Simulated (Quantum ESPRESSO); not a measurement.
# Angle-resolved view of monolayer T-ZrS2

Wanted: the bands by layer, the work function or ionisation potential, and valence spectra of monolayer T-ZrS2.

Calculated with Quantum ESPRESSO 7.5; DFT, PBEsol, plane waves, ultrasoft GBRV pseudopotentials, scalar-relativistic, in the first sound run; inputs show where later runs differ.

## 1. Starting point

The cell holds 3 atoms: 2 S and 1 Zr. Cell: a = 3.630 Å, b = 3.630 Å, c = 17.916 Å, α = 90.0°, β = 90.0°, γ = 120.0°. It derives from ZrS2. How the cell was made: sheets cut from a layered crystal; 1 sheet. Regions: L1, 1 atom (1 S); L2, 1 atom (1 Zr); L3, 1 atom (1 S). Vacuum lies along c.

As a file:

```cif
data_structure
_symmetry_space_group_name_H-M 'P 1'
_symmetry_Int_Tables_number 1
_cell_length_a 3.6300
_cell_length_b 3.6300
_cell_length_c 17.9156
_cell_angle_alpha 90.000
_cell_angle_beta 90.000
_cell_angle_gamma 120.000
_cell_volume 204.44
loop_
_atom_site_label
_atom_site_type_symbol
_atom_site_fract_x
_atom_site_fract_y
_atom_site_fract_z
_atom_site_occupancy
S1 S 0.33333 0.66667 0.58137 1
Zr2 Zr 0.00000 0.00000 0.50000 1
S3 S 0.66667 0.33333 0.41863 1
```

## 2. Relaxing the atoms

The cut or typed positions aren't at rest, and spectra shift with geometry, so the relaxation comes first. A dispersion term is on.

The input, relax.in:

```
&control
  calculation = 'relax'
  prefix = 'pes'
  outdir = './tmp'
  pseudo_dir = './pp'
  tprnfor = .true.
  nstep = 45
  forc_conv_thr = 0.00117
/
&system
  ibrav = 0
  nat = 3
  ntyp = 2
  ecutwfc = 40.0
  ecutrho = 200.0
  occupations = 'smearing'
  nbnd = 20
  smearing = 'fd'
  degauss = 0.00147
  vdw_corr = 'dft-d3'
  dftd3_version = 4
/
&electrons
  conv_thr = 1.8e-08
  mixing_beta = 0.3
  electron_maxstep = 120
  mixing_mode = 'local-TF'
/
&ions
/
ATOMIC_SPECIES
S 32.0600 s_pbesol_v1.4.uspp.F.UPF
Zr 91.2240 zr_pbesol_v1.uspp.F.UPF
CELL_PARAMETERS angstrom
 3.629999041 0.000000000 0.000000000
 -1.814999520 3.143671385 0.000000000
 0.000000000 0.000000000 17.915640000
ATOMIC_POSITIONS crystal
S 0.333333333 0.666666667 0.581371360
Zr 0.000000000 0.000000000 0.500000000
S 0.666666667 0.333333333 0.418628640
K_POINTS automatic
6 6 1 0 0 0
```

On the command line:

```
$ OMP_NUM_THREADS=1 mpirun -n 4 pw.x -nk 4 -in relax.in > relax.out
```

What it wrote:

```text
Program PWSCF v.7.5 starts

     This program is part of the open-source Quantum ESPRESSO suite
     for quantum simulation of materials; please cite
         "P. Giannozzi et al., J. Phys.:Condens. Matter 21 395502 (2009);
         "P. Giannozzi et al., J. Phys.:Condens. Matter 29 465901 (2017);
         "P. Giannozzi et al., J. Chem. Phys. 152 154105 (2020);
          URL
     in publications or presentations arising from this work. More details at

     Parallel version (MPI & OpenMP), running on       4 processor cores
     Number of MPI processes:                 4
     Threads/MPI process:                     1

     MPI processes distributed on     1 nodes
     124420 MiB available memory on the printing compute node when the environment starts

     Current dimensions of program PWSCF are:
     Max number of different atomic species (ntypx) = 10
     Max number of k-points (npk) =  40000
     Max angular momentum in pseudopotentials (lmaxx) =  4
     Message from routine setup:
     using ibrav=0 with symmetry is DISCOURAGED, use correct ibrav instead

     K-points division:     npool     =       4
     Subspace diagonalization in iterative solution of the eigenvalue problem:
     a serial algorithm will be used

     G-vector sticks info
     --------------------
     sticks:   dense  smooth     PW     G-vecs:    dense   smooth      PW
     Sum         649     511    151                65961    47111    7749

     Using Slab Decomposition

     bravais-lattice index     =            0
     lattice parameter (alat)  =       6.8597  a.u.
     unit-cell volume          =    1379.6616 (a.u.)^3
     number of atoms/cell      =            3
     number of atomic types    =            2
     number of electrons       =        24.00
     number of Kohn-Sham states=           20
     kinetic-energy cutoff     =      40.0000  Ry
     charge density cutoff     =     200.0000  Ry
     scf convergence threshold =      1.8E-08
     mixing beta               =       0.3000
     number of iterations used =            8  local-TF  mixing
     energy convergence thresh.=      1.0E-04
     force convergence thresh. =      1.2E-03
     Exchange-correlation= SLA  PW   PSX  PSC
                           (   1   4  10   8   0   0   0)
     nstep                     =           45

     celldm(1)=   6.859704  celldm(2)=   0.000000  celldm(3)=   0.000000
     celldm(4)=   0.000000  celldm(5)=   0.000000  celldm(6)=   0.000000

     crystal axes: (cart. coord. in units of alat)
               a(1) = (   1.000000   0.000000   0.000000 )
               a(2) = (  -0.500000   0.866025   0.000000 )
               a(3) = (   0.000000   0.000000   4.935439 )

     reciprocal axes: (cart. coord. in units 2 pi/alat)
               b(1) = (  1.000000  0.577350 -0.000000 )
               b(2) = (  0.000000  1.154701  0.000000 )
               b(3) = (  0.000000 -0.000000  0.202616 )

     PseudoPot. # 1 for S  read from file:
     ./pp/s_pbesol_v1.4.uspp.F.UPF
     Pseudo is Ultrasoft + core correction, Zval =  6.0
     Generated by new atomic code, or converted to UPF format
     Using radial grid of  907 points,  6 beta functions with:
                l(1) =   0
                l(2) =   0
                l(3) =   1
                l(4) =   1
                l(5) =   2
                l(6) =   2
     Q(r) pseudized with  8 coefficients,  rinner =    1.300   1.300   1.300
                                                       1.300   1.300

     PseudoPot. # 2 for Zr read from file:
     ./pp/zr_pbesol_v1.uspp.F.UPF
     Pseudo is Ultrasoft + core correction, Zval = 12.0
     Generated by new atomic code, or converted to UPF format
     Using radial grid of  887 points,  6 beta functions with:
                l(1) =   0
                l(2) =   0
                l(3) =   1
                l(4) =   1
                l(5) =   2
                l(6) =   2
     Q(r) pseudized with  6 coefficients,  rinner =    1.200   1.200   1.200
                                                       1.200   1.200

     atomic species   valence    mass     pseudopotential
     S                 6.00    32.06000     S ( 1.00)
     Zr               12.00    91.22400     Zr( 1.00)

     12 Sym. Ops., with inversion, found

   Cartesian axes

     site n.     atom                  positions (alat units)
         1        S      tau(   1) = (  -0.0000000   0.5773503   2.8693231  )
         2        Zr     tau(   2) = (   0.0000000   0.0000000   2.4677197  )
         3        S      tau(   3) = (   0.5000000   0.2886751   2.0661163  )

     --------------------------------------------
     DFT-D3 Dispersion Correction (3-body terms):
     --------------------------------------------
       Reference C6 values for interpolation:

         atom   Coordination number   C6
         S          0.000           268.01
         S          0.995           261.99
         S          1.990           251.62
         Zr         0.000          3645.44
         Zr         1.935          1137.36
         Zr         3.911           917.38

       Values used:

         atom   Coordination number  R0_AB[au]  C6      C8
         S          3.167            3.128    251.62  12327.26
         Zr         9.505            3.836    917.38 152111.45
         S          3.167            3.128    251.62  12327.26

         Molecular C6 ( Ry / a.u.^6 ) =      3828.54

     number of k points=     7  Fermi-Dirac smearing, width (Ry)=  0.0015
                       cart. coord. in units 2pi/alat
        k(    1) = (   0.0000000   0.0000000   0.0000000), wk =   0.0555556
        k(    2) = (   0.0000000   0.1924501   0.0000000), wk =   0.3333333
        k(    3) = (   0.0000000   0.3849002   0.0000000), wk =   0.3333333
        k(    4) = (   0.0000000  -0.5773503   0.0000000), wk =   0.1666667
        k(    5) = (   0.1666667   0.2886751   0.0000000), wk =   0.3333333
        k(    6) = (   0.1666667   0.4811252   0.0000000), wk =   0.6666667
        k(    7) = (   0.3333333   0.5773503   0.0000000), wk =   0.1111111

     Dense  grid:    65961 G-vectors     FFT dimensions: (  32,  32, 160)

     Smooth grid:    47111 G-vectors     FFT dimensions: (  27,  27, 144)

     Estimated max dynamical RAM per process >     101.39 MB

     Estimated total dynamical RAM >     357.24 MB

     Initial potential from superposition of free atoms

     starting charge      23.9980, renormalised to      24.0000

     negative rho (up, down):  6.071E-02 0.000E+00
     Starting wfcs are   21 randomized atomic wfcs

     total cpu time spent up to now is        3.6 secs

[...]
atom    3 type  1   force =    -0.00000000   -0.00000000    0.00310512

     Total force =     0.004391     Total SCF correction =     0.000005
     Energy error            =      5.3E-05 Ry
     Gradient error          =      3.1E-03 Ry/Bohr

     number of scf cycles    =   3
     number of bfgs steps    =   2

     energy             old  =    -147.5399385586 Ry
     energy             new  =    -147.5399914141 Ry

     CASE: energy            _new < energy            _old

     new trust radius        =       0.0101598058 bohr
     new conv_thr            =       0.0000000002 Ry

ATOMIC_POSITIONS (crystal)
S                0.3333333330        0.6666666670        0.5806893331
Zr               0.0000000000        0.0000000000        0.5000000000
S                0.6666666670        0.3333333330        0.4193106669

     XML data file
     NEW-OLD atomic charge density approx. for the potential

[...]
per-process dynamical memory:    57.7 Mb

     Self-consistent Calculation

[...]
Threshold (ethr) on eigenvalues was too large:
     Diagonalizing with lowered threshold

[...]
total energy              =    -147.54003026 Ry
[...]
iteration #  4     ecut=    40.00 Ry     beta= 0.30
     Davidson diagonalization with overlap
     ethr =  1.91E-09,  avg # of iterations =  2.1

[...]
total cpu time spent up to now is       96.1 secs

     total energy              =    -147.54003029 Ry
     estimated scf accuracy    <       0.00000016 Ry

     iteration #  5     ecut=    40.00 Ry     beta= 0.30
     Davidson diagonalization with overlap
     ethr =  6.81E-10,  avg # of iterations =  2.3

     negative rho (up, down):  6.304E-02 0.000E+00

     total cpu time spent up to now is       98.6 secs

     total energy              =    -147.54003031 Ry
     estimated scf accuracy    <       0.00000004 Ry

     iteration #  6     ecut=    40.00 Ry     beta= 0.30
     Davidson diagonalization with overlap
     ethr =  1.52E-10,  avg # of iterations =  2.0

     negative rho (up, down):  6.304E-02 0.000E+00

     total cpu time spent up to now is      100.7 secs

     total energy              =    -147.54003029 Ry
     estimated scf accuracy    <       0.00000003 Ry

     iteration #  7     ecut=    40.00 Ry     beta= 0.30
     Davidson diagonalization with overlap
     ethr =  1.15E-10,  avg # of iterations =  2.0

     negative rho (up, down):  6.305E-02 0.000E+00

     total cpu time spent up to now is      103.1 secs

     total energy              =    -147.54003029 Ry
     estimated scf accuracy    <       0.00000002 Ry

     iteration #  8     ecut=    40.00 Ry     beta= 0.30
     Davidson diagonalization with overlap
     ethr =  8.25E-11,  avg # of iterations =  2.0

     negative rho (up, down):  6.306E-02 0.000E+00

     total cpu time spent up to now is      105.6 secs

     total energy              =    -147.54003028 Ry
     estimated scf accuracy    <       0.00000002 Ry

     iteration #  9     ecut=    40.00 Ry     beta= 0.30
     Davidson diagonalization with overlap
     ethr =  7.62E-11,  avg # of iterations =  2.0

     negative rho (up, down):  6.306E-02 0.000E+00

     total cpu time spent up to now is      107.6 secs

     total energy              =    -147.54003027 Ry
     estimated scf accuracy    <          1.4E-09 Ry

     iteration # 10     ecut=    40.00 Ry     beta= 0.30
     Davidson diagonalization with overlap
     ethr =  6.00E-12,  avg # of iterations =  2.0

     negative rho (up, down):  6.306E-02 0.000E+00

     total cpu time spent up to now is      109.9 secs

     total energy              =    -147.54003027 Ry
     estimated scf accuracy    <          2.4E-10 Ry

     iteration # 11     ecut=    40.00 Ry     beta= 0.30
     Davidson diagonalization with overlap
     ethr =  1.02E-12,  avg # of iterations =  2.3

     negative rho (up, down):  6.306E-02 0.000E+00

     total cpu time spent up to now is      111.4 secs

     End of self-consistent calculation

          k = 0.0000 0.0000 0.0000 (  5805 PWs)   bands (ev):

[...]
3.3739   3.5939   4.0429   4.3175

          k = 0.0000 0.1925 0.0000 (  5870 PWs)   bands (ev):

[...]
3.2551   4.2525   4.6654   5.0872

          k = 0.0000 0.3849 0.0000 (  5910 PWs)   bands (ev):

[...]
3.4993   4.9321   5.6182   5.9027

          k = 0.0000-0.5774 0.0000 (  5918 PWs)   bands (ev):

   -50.6331 -28.9028 -28.7079 -28.6677 -13.5870 -13.0029  -6.3644  -4.7872
    -4.4302  -4.3031  -3.1587  -2.8912  -0.9055   1.5068   1.8353   3.7784
     4.2885   4.6159   5.2491   6.5354

          k = 0.1667 0.2887 0.0000 (  5893 PWs)   bands (ev):

   -50.6416 -28.7776 -28.7348 -28.6579 -13.7270 -13.3398  -5.3078  -5.0660
    -4.7259  -3.9609  -3.5454  -2.4652   0.1051   0.3930   1.6327   2.6714
     3.2142   5.1387   5.5163   6.0615

          k = 0.1667 0.4811 0.0000 (  5901 PWs)   bands (ev):

   -50.6331 -28.8636 -28.7124 -28.7042 -13.4512 -13.1551  -5.8913  -5.1667
    -4.3458  -4.0718  -3.8164  -3.1087  -0.1058   1.1257   1.6564   3.0390
     4.2834   5.5263   6.0179   6.5549

          k = 0.3333 0.5774 0.0000 (  5889 PWs)   bands (ev):

   -50.6303 -28.8088 -28.8088 -28.7003 -13.2254 -13.2254  -5.3146  -5.3146
    -5.1550  -3.8321  -3.8321  -3.5695   0.4379   1.2341   1.2341   3.4666
     3.4666   6.6757   7.1578   7.1579

     the Fermi energy is    -1.5106 ev

!    total energy              =    -147.54003027 Ry
     estimated scf accuracy    <          1.8E-11 Ry
     smearing contrib. (-TS)   =      -0.00000000 Ry
     internal energy E=F+TS    =    -147.54003027 Ry

     The total energy is F=E-TS. E is the sum of the following terms:
     one-electron contribution =    -626.40196960 Ry
     hartree contribution      =     313.58710750 Ry
     xc contribution           =     -34.39593203 Ry
     ewald contribution        =     199.71419791 Ry
     DFT-D3 Dispersion         =      -0.04343404 Ry

     convergence has been achieved in  11 iterations

     negative rho (up, down):  6.306E-02 0.000E+00

     Forces acting on atoms (cartesian axes, Ry/au):

     atom    1 type  1   force =     0.00000000    0.00000000   -0.00071338
     atom    2 type  2   force =    -0.00000000    0.00000000    0.00000000
     atom    3 type  1   force =    -0.00000000    0.00000000    0.00071338

     Total force =     0.001009     Total SCF correction =     0.000003
     Energy error            =      3.9E-05 Ry
     Gradient error          =      7.1E-04 Ry/Bohr

     bfgs converged in   4 scf cycles and   3 bfgs steps
     (criteria: energy <  1.0E-04 Ry, force <  1.2E-03 Ry/Bohr)

     End of BFGS Geometry Optimization

     Final energy             =    -147.5400302709 Ry

     File ./tmp/pes.bfgs deleted, as requested
Begin final coordinates

ATOMIC_POSITIONS (crystal)
S                0.3333333330        0.6666666670        0.5806893331
Zr               0.0000000000        0.0000000000        0.5000000000
S                0.6666666670        0.3333333330        0.4193106669
End final coordinates

     XML data file, charge density, pseudopotentials, collected wavefunctions

     Called by init_run:

     Called by electrons:

     Called by c_bands:

     Called by *egterg:

     Called by h_psi:
                                        0.00s GPU  (     388 calls)

     General routines

     Parallel routines

=------------------------------------------------------------------------------=
   JOB DONE.
=------------------------------------------------------------------------------=
Note: The following floating-point exceptions are signalling: IEEE_UNDERFLOW_FLAG IEEE_DENORMAL
Note: The following floating-point exceptions are signalling: IEEE_UNDERFLOW_FLAG IEEE_DENORMAL
Note: The following floating-point exceptions are signalling: IEEE_UNDERFLOW_FLAG IEEE_DENORMAL
Note: The following floating-point exceptions are signalling: IEEE_UNDERFLOW_FLAG IEEE_DENORMAL
```

Run time: 1.9 min. Hardware: 4 MPI ranks of Intel Xeon at 2.50GHz (Skylake/Cascade Lake), shared host.

Relaxation path:

```tsv
step	energy less that of the first step (eV)	largest force (eV/Å)
1	0.0000	0.1583
2	-0.0009	0.1208
3	-0.0016	0.0798
4	-0.0022	0.0183
```

The atoms that moved most (Å):

```tsv
atom	dx	dy	dz	length
S1	0.000	0.000	-0.012	0.012
S3	0.000	0.000	0.012	0.012
```

The relaxed structure:

```xyz
3
Lattice="3.6300 0.0000 0.0000 -1.8150 3.1437 0.0000 0.0000 0.0000 17.9156" Properties=species:S:1:pos:R:3
S     0.0000    2.0958   10.4034
Zr    0.0000    0.0000    8.9578
S     1.8150    1.0479    7.5122
```

A gap read on the k-mesh alone can miss the band edges.

This step gave:

- free energy: -2007.3844 eV
- Fermi energy: -1.511 eV
- gap on the k-mesh: 1.035 eV

The relaxation ends 0.7 meV an atom lower, with a largest force of 0.018 eV/Å.

[end of part 1 of 5]

[Logs are printed without paths, hosts, clocks, repeated set-up lines and the standing remarks that a program may print on its own settings, such as how far it seeks lower states.]

[Hosts, paths, dates, database ids (printed as entryN), source tags and the programs' standing remarks are cut or masked in the printed files.]

[Maps of the electrostatic potential energy from the unnamed code leave out the sawtooth potential of an applied field or a dipole correction, so their vacuum need not be flat; work functions include it.]
